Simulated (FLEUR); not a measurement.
# EuZn2As2: cost and accuracy of the basis cutoff, part 2 of 2

Aim: see how far the moments of EuZn2As2 move with the basis cutoff, and what each rung costs.

FLEUR MaX-R8.1; PBE with U = 6.7 eV, J = 0.7 eV on Eu f; all-electron FLAPW, Dirac cores, scalar-relativistic bands.

So far, largest spin moment in the muffin-tin sphere (μB): step 2 (rung 1 (Kmax 2.16 1/bohr), start ferro +) 6.72; step 3 (kmax 2.7 1/bohr, gmax 8.1 1/bohr) 6.94; step 4 (kmax 3.24 1/bohr, gmax 9.7 1/bohr) 6.96.

**5. Rung 4 (Kmax 3.78 1/bohr), start ferro +**

inp.xml reads:

```
<?xml version="1.0" encoding="UTF-8" standalone="no"?>
<fleurInput fleurInputVersion="0.39">
   <comment>
      EuZn2As2
   </comment>
   <calculationSetup>
      <cutoffs Kmax="3.78" Gmax="11.3" GmaxXC="11.3" numbands="0"/>
      <scfLoop itmax="130" minDistance="0.0001" maxIterBroyd="15" imix="Anderson" alpha="0.05" precondParam="0.0" spinf="2.0" sdNocoIR="T"/>
      <coreElectrons ctail="T" frcor="F" kcrel="0" coretail_lmax="0"/>
      <xcFunctional name="pbe" relativisticCorrections="F"/>
      <magnetism jspins="2"/>
      <soc l_soc="F" theta="0.0" phi="0.0" spav="F"/>
      <expertModes spex="0" secvar="F"/>
      <geometryOptimization l_f="F" forcealpha="1.0" forcemix="BFGS" epsdisp="0.00001" epsforce="0.00001"/>
      <ldaU l_linMix="F" mixParam="0.05" spinf="1.0"/>
   </calculationSetup>
   <cell>
      <bzIntegration valenceElectrons="71.0" mode="hist" fermiSmearingEnergy="0.00110248">
         <kPointListSelection listName="default-1"/>
         <xi:include xmlns:xi="http://www.w3.org/2001/XInclude" href="kpts.xml"> </xi:include>
      </bzIntegration>
      <xi:include xmlns:xi="http://www.w3.org/2001/XInclude" href="sym.xml"> </xi:include>
      <bulkLattice scale="1.0">
         <bravaisMatrix>
            <row-1>    7.9500911685590090    -0.0000000000377945     0.0000000000000000</row-1>
            <row-2>   -3.9750455842606076     6.8849809143768255     0.0000000000000000</row-2>
            <row-3>    0.0000000000000000     0.0000000000000000    13.3936180668266296</row-3>
         </bravaisMatrix>
      </bulkLattice>
   </cell>
   <atomSpecies>
      <species name="Europium (7.001" element="Eu" atomicNumber="63">
         <mtSphere radius="2.8" gridPoints="925" logIncrement="0.014"/>
         <atomicCutoffs lmax="10" lnonsphr="8"/>
         <electronConfig flipSpins="F">
            <coreConfig>(1s1/2) (2s1/2) (2p1/2) (2p3/2) (3s1/2) (3p1/2) (3p3/2) (4s1/2) (3d3/2) (3d5/2) (4p1/2) (4p3/2) (4d3/2) (4d5/2)</coreConfig>
            <valenceConfig>(5s1/2) (5p1/2) (5p3/2) (6s1/2) (4f5/2) (4f7/2)</valenceConfig>
            <stateOccupation state="(4f5/2)" spinUp="3.0" spinDown="0.0"/>
            <stateOccupation state="(4f7/2)" spinUp="4.0" spinDown="0.0"/>
         </electronConfig>
         <energyParameters s="6" p="6" d="5" f="4"/>
         <ldaU l="3" U="6.7" J="0.7" l_amf="F"/>
         <lo type="SCLO" l="0" n="5" eDeriv="0"/>
         <lo type="SCLO" l="1" n="5" eDeriv="0"/>
      </species>
      <species name="Zinc (Zn)" element="Zn" atomicNumber="30">
         <mtSphere radius="2.33" gridPoints="771" logIncrement="0.016"/>
         <atomicCutoffs lmax="8" lnonsphr="6"/>
         <electronConfig flipSpins="F">
            <coreConfig>(1s1/2) (2s1/2) (2p1/2) (2p3/2) (3s1/2) (3p1/2) (3p3/2)</coreConfig>
            <valenceConfig>(4s1/2) (3d3/2) (3d5/2)</valenceConfig>
         </electronConfig>
         <energyParameters s="4" p="4" d="3" f="4"/>
      </species>
      <species name="Arsenic (As)" element="As" atomicNumber="33">
         <mtSphere radius="2.33" gridPoints="771" logIncrement="0.016"/>
         <atomicCutoffs lmax="8" lnonsphr="6"/>
         <electronConfig flipSpins="F">
            <coreConfig>(1s1/2) (2s1/2) (2p1/2) (2p3/2) (3s1/2) (3p1/2) (3p3/2)</coreConfig>
            <valenceConfig>(4s1/2) (3d3/2) (3d5/2) (4p1/2) (4p3/2)</valenceConfig>
            <stateOccupation state="(4p1/2)" spinUp="0.500000" spinDown="0.500000"/>
            <stateOccupation state="(4p3/2)" spinUp="1.000000" spinDown="1.000000"/>
         </electronConfig>
         <energyParameters s="4" p="4" d="3" f="4"/>
      </species>
   </atomSpecies>
   <atomGroups>
      <atomGroup species="Europium (7.001">
         <relPos label="                   1">.0000000000 .0000000000 .0000000000</relPos>
         <force calculate="T" relaxXYZ="TTT"/>
      </atomGroup>
      <atomGroup species="Zinc (Zn)">
         <relPos label="                   2">-1.000/3.000 1.000/3.000 .3675067300</relPos>
         <relPos label="                   3">1.000/3.000 -1.000/3.000 -.3675067300</relPos>
         <force calculate="T" relaxXYZ="TTT"/>
      </atomGroup>
      <atomGroup species="Arsenic (As)">
         <relPos label="                   4">-1.000/3.000 1.000/3.000 -.2669468700</relPos>
         <relPos label="                   5">1.000/3.000 -1.000/3.000 .2669468700</relPos>
         <force calculate="T" relaxXYZ="TTT"/>
      </atomGroup>
   </atomGroups>
   <output dos="F" band="F" slice="F">
      <bandDOS minEnergy="-.5*Htr" maxEnergy="0.5*Htr" sigma="0.015" storeEVData="T"/>
      <plotting iplot="0" polar="F">
         <plot TwoD="T" vec1="  1.0  0.0  0.0" vec2="  0.0  1.0  0.0" vec3="  0.0  0.0  1.0" zero="  0.0  0.0  0.0" file="plot"/>
      </plotting>
      <moessbauerParams electricFieldGradient="F" isomerShift="F" coreHyperfine="F" valenceHyperfine="F"/>
   </output>
</fleurInput>
```

crystal.txt reads:

```
EuZn2As2
&input film=F cartesian=F /
4.20700707106  -0.00000000002  0.00000000000
-2.10350353552  3.64337499744  0.00000000000
0.00000000000  0.00000000000  7.08759745260
1.8897261246
1.0 1.0 1.0

5
63 0.00000000000  0.00000000000  0.00000000000 : 7.001
30 0.66666666667  0.33333333333  0.36750673000
30 0.33333333333  0.66666666667  0.63249327000
33 0.66666666667  0.33333333333  0.73305313000
33 0.33333333333  0.66666666667  0.26694687000

&kpt div1=8 div2=8 div3=4 gamma=T /
```

Started as:

```
$ OMP_NUM_THREADS=1 inpgen -f crystal.txt > inpgen.log  # inp.xml is then edited as shown
$ OMP_NUM_THREADS=1 mpirun -n 4 fleur_MPI > fleur.log
```

What it wrote:

```text
[banner, memory and clock lines left out]
Welcome to FLEUR        (www.flapw.de)
      MaX-Release 8.1          (www.max-centre.eu)

 ========== k-point set info ==========
 Selected k-point list: default-1
 k-point list type: mesh
 0 x 0 x 0
 Number of k points: 36

 [... set-up left out ...]
 Iteration:     1   Distance:       7.33660103 me/bohr^3
 Iteration:     2   Distance:       6.27757232 me/bohr^3
 Iteration:     3   Distance:       3.81460590 me/bohr^3
 Iteration:     4   Distance:       2.01299495 me/bohr^3
 Iteration:     5   Distance:       1.32299945 me/bohr^3
[...]
[... left out ...]
            <freeEnergy value="-18967.0204528052"/>
            <extrapolationTo0K value="-18967.0204520985"/>
         </totalEnergy>
         [... left out ...]
         <ldaUDensityMatrixConvergence>
            <distance spin="1" distance="0.000001"/>
            <distance spin="2" distance="0.000000"/>
         </ldaUDensityMatrixConvergence>
         <densityConvergence units="me/bohr^3">
            <chargeDensity spin="1" distance="0.0000455337"/>
            <chargeDensity spin="2" distance="0.0000514143"/>
            <overallChargeDensity distance="0.0000612266"/>
            <spinDensity distance="0.0000753975"/>
         </densityConvergence>
      </iteration>
```

The job ended after 88 s (4 MPI ranks of Arm Neoverse V1, shared host; peak memory 0.36 GiB; 5.9 min of CPU time).

This step gave:

```
free energy                                                       : -516118.9195 eV
program's band gap on this mesh (in a metal only a level spacing) : 0.2694 eV
magnetization                                                     : 7.000 μB
final state                                                       : ferromagnetic
largest moment                                                    : 6.956 μB
```

The largest moment is that of rung 3, at 1.9 times its CPU time.

**6. Rung 5 (Kmax 4.32 1/bohr), start ferro +**

Changes to inp.xml since step 5:

```diff
@@ -6,3 +6,3 @@
    <calculationSetup>
-      <cutoffs Kmax="3.78" Gmax="11.3" GmaxXC="11.3" numbands="0"/>
+      <cutoffs Kmax="4.32" Gmax="13.0" GmaxXC="13.0" numbands="0"/>
       <scfLoop itmax="130" minDistance="0.0001" maxIterBroyd="15" imix="Anderson" alpha="0.05" precondParam="0.0" spinf="2.0" sdNocoIR="T"/>
```

crystal.txt is that of step 5.

What it wrote:

```text
[banner, memory and clock lines left out]
Welcome to FLEUR        (www.flapw.de)
      MaX-Release 8.1          (www.max-centre.eu)

 ========== k-point set info ==========
 Selected k-point list: default-1
 k-point list type: mesh
 0 x 0 x 0
 Number of k points: 36

 [... set-up left out ...]
 Iteration:     1   Distance:       7.13837605 me/bohr^3
 Iteration:     2   Distance:       6.14020453 me/bohr^3
 Iteration:     3   Distance:       3.80884926 me/bohr^3
 Iteration:     4   Distance:       1.95448365 me/bohr^3
 Iteration:     5   Distance:       1.33918195 me/bohr^3
[...]
[... left out ...]
            <freeEnergy value="-18967.0259294745"/>
            <extrapolationTo0K value="-18967.0259286012"/>
         </totalEnergy>
         [... left out ...]
         <ldaUDensityMatrixConvergence>
            <distance spin="1" distance="0.000001"/>
            <distance spin="2" distance="0.000000"/>
         </ldaUDensityMatrixConvergence>
         <densityConvergence units="me/bohr^3">
            <chargeDensity spin="1" distance="0.0000470204"/>
            <chargeDensity spin="2" distance="0.0000452083"/>
            <overallChargeDensity distance="0.0000610407"/>
            <spinDensity distance="0.0000691626"/>
         </densityConvergence>
      </iteration>
```

It took 3.2 min on 4 MPI ranks; peak memory 0.48 GiB; 13 min of CPU time.

Read from the output:

```yaml
free_energy: -516119.0685 eV
program_s_band_gap_on_this_mesh_in_a_metal_only_a_level_spacing: 0.2519 eV
magnetization: 7.000 μB
final_state: ferromagnetic
largest_moment: 6.956 μB
```

The largest moment is that of rung 4, at 2.2 times its CPU time.

**7. Side by side**

Ladder, by row:

```
rung  Kmax (1/bohr)  state from the first start  moment, first (μB)  CPU time (s), all starts
   1           2.16               ferromagnetic               6.717                     78.66
   2            2.7               ferromagnetic               6.943                       104
   3           3.24               ferromagnetic               6.956                     188.3
   4           3.78               ferromagnetic               6.956                       351
   5           4.32               ferromagnetic               6.956                     772.8
```

**8. Summary of results**

| Property | Result |
| --- | --- |
| range of the moment in the table, first start | 6.72 to 6.96 μB |
| range of CPU time | 79 s to 13 min |
| first rung from which all stay within 0.03 μB of the last | 2 |

In words: From rung 2 on the result stays within 0.012 μB of the last rung, inside the margin of 0.03 μB set for it, at 13 % of the last rung's cost. Only the parallel order fits this cell, so the ladder says nothing of other orders. The f shell is half filled, so the spin-only picture is fair.

[Logs and program files are shortened in this print: banners, set-up blocks, solver, clock and traceback lines can be left out without a mark of their own.]

[Logs are printed without paths, hosts, clocks, repeated set-up lines and the standing remarks that a program may print on its own settings, such as how far it seeks lower states.]

[Hosts, paths, dates, database ids (printed as entryN), source tags and the programs' standing remarks are cut or masked in the printed files.]

[Where a cell is said to come from a database of computed structures, the database is the Materials Project.]
